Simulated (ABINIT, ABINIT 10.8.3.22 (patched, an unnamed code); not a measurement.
**How the form of the self-energy moves the gap of NaMgF3 (Pm-3m)**

Aim: compare treatments of exchange, screening and correlation for the gap of NaMgF3 (Pm-3m).

Calculated with ABINIT 10.8.3.22 (patched build); LDA and many-body steps on it, plane waves.

Report form: the programs' logs are mostly left out.

### Step 1. The starting structure

It takes space group Pm-3m (No. 221, cubic). Conventional cell: a = 3.951 Å, b = 3.951 Å, c = 3.951 Å, α = 90.00°, β = 90.00°, γ = 90.00°. Na has 12 F at 2.79 Å nearest. Nearest to Mg lie 6 F at 1.98 Å. Nearest to F lie 2 Mg at 1.98 Å and 4 Na at 2.79 Å. Farther neighbours and most contacts between anions are not listed.

The cell and positions are those that the Materials Project relaxed with its own functionals (PBE, PBE+U or r2SCAN), kept fixed.

### Step 2. Empty states on the mesh, 2×2×2 mesh, 132 bands

This step: ABINIT 10.8.3.22 (patched build); DFT, LDA, plane waves, norm-conserving pseudopotentials.

The sums over transitions need many empty states on a uniform mesh; this step solves for them.

Input file run.abi:

```
acell 3*1.0 Angstrom
rprim 
  3.950839000000 0.000000000000 0.000000000000
  0.000000000000 3.950839000000 0.000000000000
  0.000000000000 0.000000000000 3.950839000000
ntypat 3
znucl 11 12 9
natom 5
typat 1 2 3 3 3
xred 
  0.000000000000 0.000000000000 0.000000000000
  0.500000000000 0.500000000000 0.500000000000
  0.500000000000 0.500000000000 0.000000000000
  0.500000000000 0.000000000000 0.500000000000
  0.000000000000 0.500000000000 0.500000000000
pp_dirpath "pseudos"
pseudos "Na.upf, Mg.upf, F.upf"
ecut 38
ngkpt 2 2 2
nshiftk 1
shiftk 0 0 0
kptopt 1
chksymbreak 0
iscf -2
irdden 1
istwfk *1
nband 132
nbdbuf 12
tolwfr 1e-09
nstep 60
prtvol 0
indata_prefix "in"
outdata_prefix "out"
tmpdata_prefix "tmp"
```

Run with:

```bash
$ abinit run.abi > log
```

Run time: 54 s. Hardware: 1 MPI rank of Arm Neoverse V2, shared host; peak memory 0.11 GiB.

Numbers from this step:

```yaml
gap: 5.650 eV
k_of_the_valence_top: 0.5, 0.5, 0.5
k_of_the_conduction_bottom: 0, 0, 0
least_direct_gap: 6.107 eV
k_points_computed: 4
lowest_point_of_the_top_converged_band_above_the_valence_top: 76.8599 eV
```

On this mesh the gap is 5.650 eV.

The density comes from a self-consistent run that is not shown.

### Step 3. Screening, 2×2×2 mesh, 60 bands, screening to 114.3 eV

The RPA dielectric matrix is built and inverted for each q.

This step: RPA screening on LDA, plane waves, norm-conserving pseudopotentials.

run.abi, as its differences from that of step 2:

```diff
@@ -23,10 +23,11 @@
 chksymbreak 0
-iscf -2
-irdden 1
 istwfk *1
-nband 132
-nbdbuf 12
-tolwfr 1e-09
-nstep 60
-prtvol 0
+occopt 1
+irdwfk 1
+optdriver 3
+nband 60
+ecuteps 4.2
+inclvkb 2
+awtr 1
+symchi 1
 indata_prefix "in"
```

Run with:

```bash
$ abinit run.abi > log
```

The job ended after 11 s (1 MPI rank; peak memory 0.21 GiB).

Numbers from this step:

| Property | Result |
| --- | --- |
| ε∞ with local fields, on this mesh, along the program's q direction | 1.944 |
| the same without local fields | 2.026 |
| plasma frequency | 29.91 eV |
| plane waves in the screening matrix | 171 |

Local fields lower ε∞ by 4 %. On a Γ-centred mesh this coarse the value itself is usually too large, while a short band sum pulls it down.

### Step 4. G0W0, Godby-Needs plasmon pole

The self-energy is evaluated for the states that the input lists, and the levels follow from it, in one-shot runs by the linearised quasiparticle equation.

This step: G0W0 on LDA, plane waves, norm-conserving pseudopotentials.

run.abi, as its differences from that of step 3:

```diff
@@ -26,8 +26,17 @@
 irdwfk 1
-optdriver 3
+optdriver 4
 nband 60
+gwcalctyp 0
+ecutsigx 38
+symsigma 1
+nkptgw 2
+kptgw 
+  0.5000000000 0.5000000000 0.5000000000
+  0.0000000000 0.0000000000 0.0000000000
+bdgw 
+  18 24
+  18 22
 ecuteps 4.2
-inclvkb 2
-awtr 1
-symchi 1
+irdscr 1
+ppmodel 1
 indata_prefix "in"
```

Run with:

```bash
$ abinit run.abi > log
```

Run time: 6.5 s. Hardware: 1 MPI rank; peak memory 0.25 GiB.

Numbers from this step:

```yaml
g0w0_gap_on_the_points_computed: 10.12 eV
starting_gap_on_the_mesh: 5.650 eV
k_of_the_valence_top: 0.5, 0.5, 0.5
k_of_the_conduction_bottom: 0, 0, 0
z_at_the_valence_top: 0.821
z_at_the_conduction_bottom: 0.901
least_direct_g0w0_gap_on_the_computed_points: 10.62 eV
```

The gap on the mesh goes from 5.65 eV to 10.12 eV, a correction of +4.47 eV.

### Step 5. G0W0, Engel-Farid plasmon pole

run.abi, as its differences from that of step 4:

```diff
@@ -40,3 +40,3 @@
 irdscr 1
-ppmodel 1
+ppmodel 4
 indata_prefix "in"
```

Run with:

```bash
$ abinit run.abi > log
```

Run time: 4.3 s. Hardware: 1 MPI rank; peak memory 0.25 GiB.

Numbers from this step:

* G0W0 gap on the points computed: 10.12 eV
* starting gap on the mesh: 5.650 eV
* k of the valence top: 0.5, 0.5, 0.5
* k of the conduction bottom: 0, 0, 0
* Z at the valence top: 0.841
* Z at the conduction bottom: 0.913
* least direct G0W0 gap on the computed points: 10.62 eV

Against G0W0 in ABINIT (2×2×2 mesh, 60 bands, screening to 114.3 eV, Godby-Needs plasmon pole), the gap moves by −0.001 eV.

### Step 6. G0W0, von der Linden-Horsch plasmon pole

run.abi, as its differences from that of step 5:

```diff
@@ -40,3 +40,3 @@
 irdscr 1
-ppmodel 4
+ppmodel 3
 indata_prefix "in"
```

Run with:

```bash
$ abinit run.abi > log
```

It took 4.3 s on 1 MPI rank; peak memory 0.25 GiB.

Numbers from this step:

- G0W0 gap on the points computed: 10.30 eV
- starting gap on the mesh: 5.650 eV
- k of the valence top: 0.5, 0.5, 0.5
- k of the conduction bottom: 0, 0, 0
- least direct G0W0 gap on the computed points: 10.81 eV

Against G0W0 in ABINIT (2×2×2 mesh, 60 bands, screening to 114.3 eV, Godby-Needs plasmon pole), the gap moves by +0.182 eV.

### Step 7. One-shot COHSEX

This step: one-shot COHSEX on LDA, plane waves, norm-conserving pseudopotentials.

run.abi, as its differences from that of step 6:

```diff
@@ -28,3 +28,3 @@
 nband 60
-gwcalctyp 0
+gwcalctyp 7
 ecutsigx 38
@@ -40,3 +40,2 @@
 irdscr 1
-ppmodel 3
 indata_prefix "in"
```

Run with:

```bash
$ abinit run.abi > log
```

Elapsed: 3.3 s, on 1 MPI rank; peak memory 0.24 GiB.

Numbers from this step:

```yaml
quasiparticle_gap_on_the_points_computed: 11.65 eV
starting_gap_on_the_mesh: 5.650 eV
k_of_the_valence_top: 0.5, 0.5, 0.5
k_of_the_conduction_bottom: 0, 0, 0
least_direct_quasiparticle_gap_on_the_computed_points: 12.16 eV
```

Against G0W0 in ABINIT (2×2×2 mesh, 60 bands, screening to 114.3 eV, Godby-Needs plasmon pole), the gap moves by +1.533 eV.

### Step 8. One-shot Hartree-Fock

This step: one-shot Hartree-Fock on LDA, plane waves, norm-conserving pseudopotentials.

run.abi, as its differences from that of step 7:

```diff
@@ -27,4 +27,4 @@
 optdriver 4
-nband 60
-gwcalctyp 7
+nband 24
+gwcalctyp 5
 ecutsigx 38
@@ -38,4 +38,4 @@
   18 22
-ecuteps 4.2
-irdscr 1
+ixc_sigma 40
+fftgw 31
 indata_prefix "in"
```

Run with:

```bash
$ abinit run.abi > log
```

Run time: 3 s. Hardware: 1 MPI rank; peak memory 0.23 GiB.

This step gave:

```yaml
quasiparticle_gap_on_the_points_computed: 18.15 eV
starting_gap_on_the_mesh: 5.650 eV
k_of_the_valence_top: 0.5, 0.5, 0.5
k_of_the_conduction_bottom: 0, 0, 0
least_direct_quasiparticle_gap_on_the_computed_points: 18.58 eV
```

Against G0W0 in ABINIT (2×2×2 mesh, 60 bands, screening to 114.3 eV, Godby-Needs plasmon pole), the gap moves by +8.034 eV.

### Step 9. Screening, 2×2×2 mesh, 60 bands, screening to 114.3 eV

This step: RPA screening on LDA, plane waves, norm-conserving pseudopotentials.

run.abi, as its differences from that of step 8:

```diff
@@ -26,16 +26,14 @@
 irdwfk 1
-optdriver 4
-nband 24
-gwcalctyp 5
-ecutsigx 38
-symsigma 1
-nkptgw 2
-kptgw 
-  0.5000000000 0.5000000000 0.5000000000
-  0.0000000000 0.0000000000 0.0000000000
-bdgw 
-  18 24
-  18 22
-ixc_sigma 40
-fftgw 31
+optdriver 3
+nband 60
+ecuteps 4.2
+inclvkb 2
+awtr 1
+symchi 1
+gwcalctyp 2
+nfreqre 16
+freqremax 40 eV
+nfreqim 8
+spmeth 1
+nomegasf 120
 indata_prefix "in"
```

Run with:

```bash
$ abinit run.abi > log
```

Elapsed: 13 s, on 1 MPI rank; peak memory 0.24 GiB.

Numbers from this step:

| Item | Value |
| --- | --- |
| ε∞ with local fields, on this mesh, along the program's q direction | 1.945 |
| the same without local fields | 2.028 |
| plasma frequency | 29.91 eV |
| plane waves in the screening matrix | 171 |

### Step 10. G0W0, contour deformation

This step: G0W0 on LDA, plane waves, norm-conserving pseudopotentials.

run.abi, as its differences from that of step 9:

```diff
@@ -26,14 +26,16 @@
 irdwfk 1
-optdriver 3
+optdriver 4
 nband 60
+gwcalctyp 2
+ecutsigx 38
+symsigma 1
+nkptgw 2
+kptgw 
+  0.5000000000 0.5000000000 0.5000000000
+  0.0000000000 0.0000000000 0.0000000000
+bdgw 
+  18 24
+  18 22
 ecuteps 4.2
-inclvkb 2
-awtr 1
-symchi 1
-gwcalctyp 2
-nfreqre 16
-freqremax 40 eV
-nfreqim 8
-spmeth 1
-nomegasf 120
+irdscr 1
 indata_prefix "in"
```

Run with:

```bash
$ abinit run.abi > log
```

It took 5.2 s on 1 MPI rank; peak memory 0.28 GiB.

This step gave:

```yaml
g0w0_gap_on_the_points_computed: 10.10 eV
starting_gap_on_the_mesh: 5.650 eV
k_of_the_valence_top: 0.5, 0.5, 0.5
k_of_the_conduction_bottom: 0, 0, 0
least_direct_g0w0_gap_on_the_computed_points: 10.60 eV
```

Against G0W0 in ABINIT (2×2×2 mesh, 60 bands, screening to 114.3 eV, Godby-Needs plasmon pole), the gap moves by −0.017 eV.

### Step 11. Side by side

Times are wall times on 1 MPI rank of Arm Neoverse V2, shared host, good to a factor of about two. A run's time includes the screening step that it read.

```csv
run,mesh,bands,screening cutoff (eV),DFT gap (eV),gap on the mesh (eV),direct (eV),ε∞ used,time
"G0W0, Godby-Needs plasmon pole",2×2×2,60,114.3,5.650,10.120,10.616,1.94,18 s
"G0W0, Engel-Farid plasmon pole",2×2×2,60,114.3,5.650,10.119,10.621,1.94,16 s
"G0W0, von der Linden-Horsch plasmon pole",2×2×2,60,114.3,5.650,10.302,10.812,1.94,16 s
one-shot COHSEX,2×2×2,60,114.3,5.650,11.653,12.157,1.94,14 s
one-shot Hartree-Fock,2×2×2,-,-,5.650,18.154,18.578,-,3 s
"G0W0, contour deformation",2×2×2,60,114.3,5.650,10.103,10.595,1.95,18 s
```

### Step 12. Outcome

| Property | Result |
| --- | --- |
| G0W0, Godby-Needs plasmon pole | 10.120 eV |
| G0W0, Engel-Farid plasmon pole | 10.119 eV |
| G0W0, von der Linden-Horsch plasmon pole | 10.302 eV |
| one-shot COHSEX | 11.653 eV |
| one-shot Hartree-Fock | 18.154 eV |
| G0W0, contour deformation | 10.103 eV |
| known limits | not at the basis limit; coarse k mesh |

G0W0, Engel-Farid plasmon pole: no change against G0W0, Godby-Needs plasmon pole. G0W0, von der Linden-Horsch plasmon pole: +0.182 eV against G0W0, Godby-Needs plasmon pole. One-shot COHSEX: +1.533 eV against G0W0, Godby-Needs plasmon pole. One-shot Hartree-Fock: +8.034 eV against G0W0, Godby-Needs plasmon pole. G0W0, contour deformation: −0.017 eV against G0W0, Godby-Needs plasmon pole. Bare exchange alone opens the gap to 18.15 eV; against G0W0, correlation takes back 8.03 eV. Static COHSEX lies above G0W0: it lacks the factor Z and overstates the Coulomb hole of the filled states. Bands and cutoff are finite, so the gap is not at the basis limit. The miss can reach some tenths of an eV and take either sign; the mesh is an error of its own. In the G0W0 runs levels were corrected at 2 k points alone, so a gap called «on the mesh» is the least over those, and an edge elsewhere would be missed. The 2×2×2 mesh is coarse for this cell, which bears on the long-range parts of exchange and screening. This is the ideal cubic cell; many perovskites, halides above all, are cubic only on average, and local tilts or off-centring can widen the gap.

[Paths, hosts, dates, memory and timing lines, banners, echoed tables and standing remarks are left out of the program output.]

[Logs are printed without paths, hosts, clocks, repeated set-up lines and the standing remarks that a program may print on its own settings, such as how far it seeks lower states.]

[Runs of the session that timed out or met a known fault of the program may be left out.]

[Hosts, paths, dates, database ids (printed as entryN), source tags and the programs' standing remarks are cut or masked in the printed files.]

[G0W0 gaps are taken among the corrected bands and points alone; a level outside them can change the order at an edge.]

[Where the unnamed code stands beside ABINIT at settings called matched, ABINIT's density can come from a denser mesh and the files from another edition; pairs whose starting gaps differed by over 0.03 eV were left out, so agreement reads better than it is.]
